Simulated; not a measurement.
# ZrO2 (P2_1/c):Si_O, thermodynamic levels from a 96-atom cell

Charge states of Si_O in ZrO2 (P2_1/c), set against the band edges. Model: a cell of 96 host atoms with 1 O taken out and 1 Si put in.

Main program and level: unnamed code; place-levels on r2SCAN runs: charge-transition levels and formation energies with image-charge correction and potential alignment at the atomic sites; PAW set soft_1.

### Step 1. The starting structure

The cell holds 96 atoms: 32 Zr, 63 O and 1 Si. Cell: a = 10.304 Å, b = 10.454 Å, c = 10.658 Å, α = 90.0°, β = 99.4°, γ = 90.0°. It derives from ZrO2 (space group P2_1/c). Nearest the centre at fractional (0.465, 0.417, 0.578): Si24 at 0.00 Å, Zr14 at 2.05 Å, Zr88 at 2.07 Å, Zr1 at 2.16 Å, O10 at 2.55 Å, O77 at 2.58 Å, O23 at 2.80 Å, O11 at 2.80 Å.

Known beforehand: the electronic dielectric constant, principal values (4.99, 5.46, 5.48), and the static one, principal values (17.55, 22.75, 24.92), computed on the host (DFPT, PBEsol, on the r2SCAN cell), and a cell off the functional's own equilibrium shifts the ionic part.

The cell's shortest repeat is 10.3 Å.

### Step 2. The runs of each charge state

A transition level is the Fermi level at which two charge states cost the same, so each charge needs its own total energy, at its own relaxed structure.

Each atom starts 0.05 Å or so off its site in a random direction. Forces are taken at one point at (¼, ¼, ¼). The cell holds 2 electrons more than the neutral one, with a uniform background that keeps it neutral on the whole.

The sampling was tested on the host first: at the k-points planned (1x1x1 shifted 0.25 0.25 0.25) its energy lies 0.000 eV an atom from the dense-mesh value, under the bound of 0.02 eV set for this test; that bounds the host's error, not the defect's.

One of the inputs; charge, spin and start change from state to state.

Input file qm2.relax/input.yaml:

```yaml
crystal:
  lattice:
    - [5.15224356, 0.0, 0.00176417]
    - [0.0, 5.22701853, 0.0]
    - [-0.87177064, 0.0, 5.25741753]
  atoms:
    - { symbol: Zr, position: [0.7238563, 0.95788826, 0.79024022] }
    - { symbol: Zr, position: [0.7238563, 0.54211174, 0.29024022] }
    - { symbol: Zr, position: [0.2761437, 0.45788826, 0.70975978] }
    - { symbol: Zr, position: [0.2761437, 0.04211174, 0.20975978] }
    - { symbol: O, position: [0.06920479, 0.16631108, 0.84402479] }
    - { symbol: O, position: [0.06920479, 0.33368892, 0.34402479] }
    - { symbol: O, position: [0.55039684, 0.25737204, 0.0220931] }
    - { symbol: O, position: [0.44960316, 0.75737204, 0.4779069] }
    - { symbol: O, position: [0.55039684, 0.24262796, 0.5220931] }
    - { symbol: O, position: [0.44960316, 0.74262796, 0.9779069] }
    - { symbol: O, position: [0.93079521, 0.66631108, 0.65597521] }
    - { symbol: O, position: [0.93079521, 0.83368892, 0.15597521] }
  supercell: [2, 2, 2]
  defects: [{ substitution: { at: 23, symbol: Si } }]
total_charge: -2
basis:
  ecutwfc: 500
  xc_grid: 2
hamiltonian:
  xc: r2scan
  pseudopotentials: { kind: paw, paw: { folder: soft_1 } }
kpoints:
  mp_grid: { grid: [1, 1, 1], shift: [0.25, 0.25, 0.25] }
scf:
  occupations: { method: fixed }
  max_iter: 60
output:
  forces: true
  charged_corrections:
    epsilon: [[5.41, 0.0, 0.17], [0.0, 5.46, 0.0], [0.17, 0.0, 5.06]]
    static_epsilon: [[24.57, 0.0, 1.56], [0.0, 22.75, 0.0], [1.56, 0.0, 17.9]]
relax:
  f_tol: 0.02
  max_steps: 80
  random_displacement: { amplitude: 0.05, seed: 2972 }
checkpoint:
  write: "../qm2.relax.run"
  compress: false
  write_wavefunctions: true
  write_every: 100000
```

On the command line:

```bash
$ dft run input.yaml --threads 4 --pin off --max-ram 15073MiB --backend cpu --events-out ev --progress --plain --runs-dir out
```

Defect states can disperse in a cell of this size, so the energy is taken again at a 2×2×2 shifted mesh, on the relaxed structure.

The run of this state that the levels use, under r2SCAN:

Input file qm2.point/input.yaml:

```yaml
crystal:
  checkpoint: "../qm2.relax.run"
  host: checkpoint
total_charge: -2
basis:
  ecutwfc: 500
  xc_grid: 2
hamiltonian:
  xc: r2scan
  pseudopotentials: { kind: paw, paw: { folder: soft_1 } }
kpoints:
  mp_grid: { grid: [2, 2, 2], shift: [0.5, 0.5, 0.5] }
scf:
  occupations: { method: fermi_dirac, width: 0.01 }
  max_iter: 60
output:
  forces: true
  eigenvalues: true
  charged_corrections:
    epsilon: [[5.41, 0.0, 0.17], [0.0, 5.46, 0.0], [0.17, 0.0, 5.06]]
    static_epsilon: [[24.57, 0.0, 1.56], [0.0, 22.75, 0.0], [1.56, 0.0, 17.9]]
    defect_position: [0.465398, 0.416844, 0.577988]
  eigenstates: { localisation: true }
  populations: true
  band_densities: [{ bands: [v1, v1] }, { bands: [c1, c1] }]
  write_density: true
  write_potential: true
  volumetric_format: npy
  elf: true
checkpoint:
  read: "../qm2.relax.run"
  write: "../qm2.point.run"
  compress: false
  write_wavefunctions: false
  write_every: 100000
```

Relaxations under r2SCAN at one point at (¼, ¼, ¼); times on 4 threads of Arm Neoverse V2, shared host:

```
charge  moment (μB)  occupations    outcome  steps  largest displacement against the far atoms (Å)     time
    −2            0        fixed  converged     13                                            1.09  8.9 min
    −1            1        fixed  converged     14                                            1.07   22 min
     0            0        fixed  converged     18                                            1.26   12 min
     0            2        fixed  converged     19                                            1.23   31 min
```

Single points under r2SCAN at a 2×2×2 shifted mesh; times on 4 threads of Arm Neoverse V2, shared host:

```
charge  moment (μB)  occupations    outcome     time
    −2            0  fermi-dirac  converged  4.3 min
    −1            1  fermi-dirac  converged  9.8 min
     0            0  fermi-dirac  converged  4.1 min
     0            2  fermi-dirac  converged   10 min
```

Distances (Å) from Si24 to the nearest atoms after relaxation with r2SCAN:

```
charge  moment (μB)       1.       2.       3.       4.       5.       6.
    −2            0  Zr 2.45  Zr 2.49  Zr 2.67   O 2.72   O 2.77  Zr 2.77
    −1            1   O 2.43  Zr 2.45  Zr 2.50  Zr 2.76  Zr 2.77   O 2.78
     0            0   O 1.74  Zr 2.50  Zr 2.57   O 2.61   O 2.66  Zr 2.80
     0            2   O 1.78  Zr 2.47   O 2.59  Zr 2.64   O 2.71  Zr 2.81
```

### Step 3. place-levels, r2SCAN

A charged cell interacts with its images and the background, and its potential has another zero than the host's. place-levels removes the first by a point-charge model, screened by the static dielectric constant since the ions have relaxed around the charge, and the second by comparing potentials at atoms far from the defect.

The host is a run of the defect-free crystal in the same cutoffs, grids and k-points, so that basis and sampling errors cancel in part in the differences. The host is run in a cell of 12 atoms on a matching mesh. Its band edges are searched through the zone by a band path, so the gap is smaller than, or equal to, that on the mesh. Chemical potentials are energies per atom of O (O2 molecule) and Si (diamond), run with the same functional and cutoff.

Input file levels.point.yaml:

```yaml
host:
  run: host.point.run
states: [qm2.point.run, qm1_M1.point.run, q0.point.run, q0_M2.point.run]
geometry_from:
  qm2.point.run: qm2.relax.run
  qm1_M1.point.run: qm1_M1.relax.run
  q0.point.run: q0.relax.run
  q0_M2.point.run: q0_M2.relax.run
  host.point.run: host.relax.run
chemical_potentials:
  O:
    energy: -565.989614
    dataset: <sha256 of the dataset>
  Si:
    energy: -639.06578
    dataset: <sha256 of the dataset>
epsilon:
  - [5.41, 0.0, 0.17]
  - [0.0, 5.46, 0.0]
  - [0.17, 0.0, 5.06]
static_epsilon:
  - [24.57, 0.0, 1.56]
  - [0.0, 22.75, 0.0]
  - [1.56, 0.0, 17.9]
vertical:
  - { from: qm2.point.run, to: qm2.point_neutral.run }
  - { from: qm1_M1.point.run, to: qm1_M1.point_neutral.run }
```

On the command line:

```bash
$ dft place-levels levels.point.yaml -- --threads 4 --pin off --max-ram 15073MiB
```

Numbers of over 12 decimals in the logs are rounded to 6 here.

What it wrote:

```text
[... repeated set-up lines and file paths are left out, and long positions are rounded to six places ...]
(0/-1) 4.047 eV above the valence edge, 0.111 eV under the conduction edge; not on the lower envelope
(-1/-2) 3.581 eV above the valence edge, 0.578 eV under the conduction edge; not on the lower envelope
(0/-2) 3.814 eV above the valence edge, 0.345 eV under the conduction edge: charges between them are lowest nowhere
formation energy of charge 0: +9.818 eV with the Fermi level at the valence edge
formation energy of charge -1: +13.865 eV with the Fermi level at the valence edge
formation energy of charge -2: +17.446 eV with the Fermi level at the valence edge
vertical -2 to 0: no energy, since no alignment is typed
  the change from vertical[0].from (qm2.point.run) to vertical[0].to (qm2.point_neutral.run): by its potential at epsilon [[5.41, 0, 0.17], [0, 5.46, 0], [0.17, 0, 5.06]] it stands at 0.411 0.493 0.626, with an rms radius of about 2.3 Å (1.3 1.5 1.2 Å across [...]
vertical -1 to 0: no energy, since no alignment is typed
  the change from vertical[1].from (qm1_M1.point.run) to vertical[1].to (qm1_M1.point_neutral.run): by its potential at epsilon [[5.41, 0, 0.17], [0, 5.46, 0], [0.17, 0, 5.06]] it stands at 0.422 0.464 0.640, with an rms radius of about 2.2 Å (1.1 1.6 1.0 Å [...]
  edges by r2scan, gap 4.159 eV; the host is sampled to repeats of 27.12 Å
  the defect's cells are sampled to repeats of 27.12 Å, like sampling
  charge 0: +0.000 eV for its dipole among its images, +0.000 omitted
  charge -1: -170873.4529 eV with its correction of -0.041 eV, at epsilon [[24.57, 0, 1.56], [0, 22.75, 0], [1.56, 0, 17.9]], aligned at sites: +0.1312 eV, mean over 49 atomic sites at or beyond 5.15 Å from the defect at [0.4654, 0.4168, 0.5780], with [...]
  charge -2: -170859.8477 eV with its correction of +0.039 eV, at epsilon [[24.57, 0, 1.56], [0, 22.75, 0], [1.56, 0, 17.9]], aligned at sites: +0.1612 eV, mean over 49 atomic sites at or beyond 5.15 Å from the defect at [0.4654, 0.4168, 0.5780], with [...]
  charge 0: states[3] (q0_M2.point.run) stands 0.628 eV higher, with a moment of 2.00 μB against 0.00
  of states[2] (q0.point.run): its alignment with the host at atomic sites is doubtful: the mean over the far sites moves by +0.0620 eV from their farther parts to their nearer, more than 0.05 eV. [...]
  of states[1] (qm1_M1.point.run): its alignment with the host at atomic sites is doubtful: the mean over the far sites moves by +0.0611 eV from their farther parts to their nearer, more than 0.05 eV. [...]
  of states[0] (qm2.point.run): it parts from the run that its charge is read beside by 2 carriers, of which the mean alone is read, by its potential at epsilon [[5.41, 0, 0.17], [0, 5.46, 0], [0.17, 0, 5.06]], taken for that of held ions (one typed too small [...]
  of states[3] (q0_M2.point.run): its alignment with the host at atomic sites is doubtful: the mean over the far sites moves by +0.0532 eV from their farther parts to their nearer, more than 0.05 eV. [...]
  of vertical[0].from (qm2.point.run): it parts from the run that its charge is read beside by 2 carriers, of which the mean alone is read, by its potential at epsilon [[5.41, 0, 0.17], [0, 5.46, 0], [0.17, 0, 5.06]], taken for that of held ions (one typed [...]
  of vertical[1].from (qm1_M1.point.run): stability_check_not_made
```

Elapsed: 0.37 s, on 4 threads of Arm Neoverse V2, shared host.

Under r2SCAN the gap is 4.16 eV, (0/−1) 4.05, (−1/−2) 3.58 eV; the steps are inverted, so the lowest state changes at (0/−2) 3.81 eV.

Levels between the charges placed, in eV above the valence top:

```
        gap (eV)  (0/−1)  (−1/−2)
r2SCAN      4.16    4.05     3.58
```

Corrections by state:

```
charge  moment (μB)  image terms and alignment (eV)  band filling (eV)                                  ε used  over the lowest of its charge, as the program ranks them, band filling apart (eV)
     0          0.0                           0.000                  -                                       -                                                                              0.000
    −1          1.0                          -0.041                  -  principal values (17.55, 22.75, 24.92)                                                                              0.000
    −2          0.0                           0.039                  -  principal values (17.55, 22.75, 24.92)                                                                              0.000
     0          2.0                           0.000                  -                                       -                                                                              0.628
```

The charged structures listed were also run neutral, and place-levels reads from each pair, by the potential or the spins, how wide the charge is by which they differ; that can be the carrier of either run.

```
charge  rms radius (Å)  spread where it is widest against the cell (Å)  wide from (Å)  reading
    −1             2.2                                            1.65           1.81   narrow
    −2             2.3                                            1.46           1.81   narrow
```

The neutral runs of these pairs need not share the spin of the lowest neutral state, and very wide values only mean spread over the cell.

From the program's caveats on the states, each cut to its opening words:

- charge 0: its alignment with the host at atomic sites is doubtful: the mean over the far sites moves by +0.0620 eV from their farther parts to their nearer, more than [...]
- charge −1 (1 μB): its alignment with the host at atomic sites is doubtful: the mean over the far sites moves by +0.0611 eV from their farther parts to their nearer, more than [...]
- charge −1 (1 μB): the far atoms show a dipole or second moment of the defect's charge, for which the correction takes or leaves out 0.084 eV: further moments aren't read, and [...]
- charge −1 (1 μB), 0 (2 μB): flagged: stability check not made
- charge −2: it parts from the run that its charge is read beside by 2 carriers, of which the mean alone is read, by its potential at epsilon [[5.41, 0, 0.17], [0, 5.46, [...]
- charge −2: its alignment with the host at atomic sites is doubtful: the mean over the far sites moves by +0.0687 eV from their farther parts to their nearer, more than [...]
- charge −2: the far atoms show a dipole or second moment of the defect's charge, for which the correction takes or leaves out 0.239 eV: further moments aren't read, and [...]
- charge 0 (2 μB): its alignment with the host at atomic sites is doubtful: the mean over the far sites moves by +0.0532 eV from their farther parts to their nearer, more than [...]

Chemical potentials of the elements' reference phases, run alike. Formation energy by charge state (elemental references; gap 4.16 eV):

```
charge  at valence top (eV)  at conduction bottom (eV)  correction included (eV)
     0                 9.82                       9.82                      0.00
    −1                13.87                       9.71                     -0.04
    −2                17.45                       9.13                      0.04
```

(Fermi level (eV), lowest formation energy (eV)): (0.00, 9.82), (0.38, 9.82), (0.76, 9.82), (1.13, 9.82), (1.51, 9.82), (1.89, 9.82), (2.27, 9.82), (2.65, 9.82), (3.03, 9.82), (3.40, 9.82), (3.78, 9.82), (4.16, 9.13)

### Step 4. Effect of the sampling

The relaxations' own energies give the levels at their sampling, for comparison.

Input file levels.relax_mesh.yaml:

```yaml
host:
  run: host.relax.run
states: [qm2.relax.run, qm1_M1.relax.run, q0.relax.run, q0_M2.relax.run]
chemical_potentials:
  O:
    energy: -565.989614
    dataset: <sha256 of the dataset>
  Si:
    energy: -639.06578
    dataset: <sha256 of the dataset>
```

On the command line:

```bash
$ dft place-levels levels.relax_mesh.yaml -- --threads 4 --pin off --max-ram 15073MiB
```

What it wrote:

```text
[...]
formation energy of charge 0: +9.818 eV with the Fermi level at the valence edge
formation energy of charge -1: +13.862 eV with the Fermi level at the valence edge
formation energy of charge -2: +17.443 eV with the Fermi level at the valence edge
  edges by r2scan, gap 4.159 eV; the host is sampled to repeats of 14.68 Å
[... the lines on each state left out ...]
```

Wall time 0.14 s (4 threads).

Levels between neighbouring charges, in eV above the valence top:

```
                        gap (eV)  (0/−1)  (−1/−2)
one point at (¼, ¼, ¼)      4.16    4.04     3.58
  a 2×2×2 shifted mesh      4.16    4.05     3.58
```

Going from one point at (¼, ¼, ¼) to a 2×2×2 shifted mesh moves the levels that carry no band-filling term by up to 0.00 eV and formation energies against the elements by up to 0.00 eV.

### Step 5. Placing the levels, PBEsol

PBEsol on the same structure is run to see how far the result rests on the functional, though not on the errors that semilocal functionals share; the sampling changes too, to one point at (¼, ¼, ¼), so differences hold both changes.

Input file qm2.pbesol/input.yaml:

```yaml
crystal:
  checkpoint: "../qm2.relax.run"
  host: checkpoint
total_charge: -2
basis:
  ecutwfc: 420
  xc_grid: 2
hamiltonian:
  xc: pbesol
  pseudopotentials: { kind: paw, paw: { folder: soft_1 }, xc_functional: pbe }
kpoints:
  mp_grid: { grid: [1, 1, 1], shift: [0.25, 0.25, 0.25] }
scf:
  occupations: { method: fermi_dirac, width: 0.01 }
  max_iter: 60
output:
  forces: true
  eigenvalues: true
  charged_corrections:
    epsilon: [[5.41, 0.0, 0.17], [0.0, 5.46, 0.0], [0.17, 0.0, 5.06]]
    static_epsilon: [[24.57, 0.0, 1.56], [0.0, 22.75, 0.0], [1.56, 0.0, 17.9]]
    defect_position: [0.465398, 0.416844, 0.577988]
checkpoint:
  write: "../qm2.pbesol.run"
  compress: false
  write_wavefunctions: false
  write_every: 100000
```

Elapsed: 43 s, on 4 threads; peak memory 2.8 GiB.

Input file levels.pbesol.yaml:

```yaml
host:
  run: host.pbesol.run
states: [qm2.pbesol.run, qm1_M1.pbesol.run, q0.pbesol.run, q0_M2.pbesol.run]
geometry_from:
  qm2.pbesol.run: qm2.relax.run
  qm1_M1.pbesol.run: qm1_M1.relax.run
  q0.pbesol.run: q0.relax.run
  q0_M2.pbesol.run: q0_M2.relax.run
  host.pbesol.run: host.relax.run
chemical_potentials:
  O:
    energy: -558.291301
    dataset: <sha256 of the dataset>
  Si:
    energy: -621.49341
    dataset: <sha256 of the dataset>
```

On the command line:

```bash
$ dft place-levels levels.pbesol.yaml -- --threads 4 --pin off --max-ram 15073MiB
```

What it wrote:

```text
(0/-1) 3.798 eV above the valence edge, in the conduction band; not on the lower envelope
[...]
formation energy of charge 0: +8.891 eV with the Fermi level at the valence edge
formation energy of charge -1: +12.689 eV with the Fermi level at the valence edge
formation energy of charge -2: +15.867 eV with the Fermi level at the valence edge
  edges by pbesol, gap 3.595 eV; the host is sampled to repeats of 14.68 Å
[... the lines on each state left out ...]
```

It took 0.24 s on 4 threads.

Under PBEsol the gap is 3.60 eV, (0/−1) 3.80 (outside the gap), (−1/−2) 3.18 eV; the steps are inverted, so the lowest state changes at (0/−2) 3.49 eV.

### Step 6. Cost and result

Levels between neighbouring charges, in eV above each run's own valence top:

```
                                        gap (eV)  (0/−1)  (−1/−2)  CPU time a state at this stage (restarts are quicker than cold starts)
            r2SCAN, 2×2×2 shifted mesh      4.16    4.05     3.58                                                                  27 min
PBEsol on r2SCAN structures, (¼, ¼, ¼)      3.60    3.80     3.18                                                                 4.8 min
```

### Step 7. Results

| Quantity | Value |
| --- | --- |
| gap of the host | 4.16 eV (r2SCAN) |
| level (0/minus 1) | 4.05 eV above the valence top, not a change between lowest states |
| level (minus 1/minus 2) | 3.58 eV above the valence top, not a change between lowest states |
| level (0/minus 2) | 3.81 eV above the valence top |
| lowest of the charges placed, just above the valence top (0.02 eV) | 0 |
| lowest of the charges placed, just below the conduction bottom (0.02 eV) | −2 |
| lowest formation energy at mid-gap of the charges run, elemental references | 9.82 eV |

What this shows: Of the charges placed (−2, −1 and 0), the lowest changes at 3.81 eV (0/−2) above the valence top, in a gap of 4.16 eV. (0/−2) passes over charge −1, which lies 0.23 eV above the two there; a lower structure or spin state of it, if missed, would change that. Charges above 0 and below −2 were not placed, so these runs say nothing of levels that involve them. States placed: 0 at 0 μB and 2 μB; −1 at 1 μB; −2 at 0 μB. Other spin states or structures, where not listed, weren't placed. At charge −2, −1 and 0 the atom put in ends up to 1.2 Å from its starting place, so the name tells the start alone and the levels can join different sites. Si is taken at its element; compounds, which aren't counted here, bound the chemical potentials and would shift these formation energies. Going from one point at (¼, ¼, ¼) to a 2×2×2 shifted mesh moves the levels that carry no band-filling term by up to 0.00 eV and formation energies against the elements by up to 0.00 eV. The program doubts the alignment of potentials for at least one state, a sign that the cell is small. Keep in mind: r2SCAN makes the gap too small and tends to spread out bound carriers; where a gas molecule sets a chemical potential or the host's formation energy, its binding is uncorrected.

[Logs are printed without paths, hosts, clocks, repeated set-up lines and the standing remarks that a program may print on its own settings, such as how far it seeks lower states.]

[Hosts, paths, dates, database ids (printed as entryN), source tags and the programs' standing remarks are cut or masked in the printed files.]

[Where a table of states has a column of steps, it counts the stored structures, which are thinned; the runs took as many ionic steps or more.]

[A defect's name tells the site on which it was built; relaxed atoms can leave that site.]

[For some hosts the program warned that the k-mesh of the response run may be too coarse for force constants and the static dielectric constant; such warnings are not shown here.]
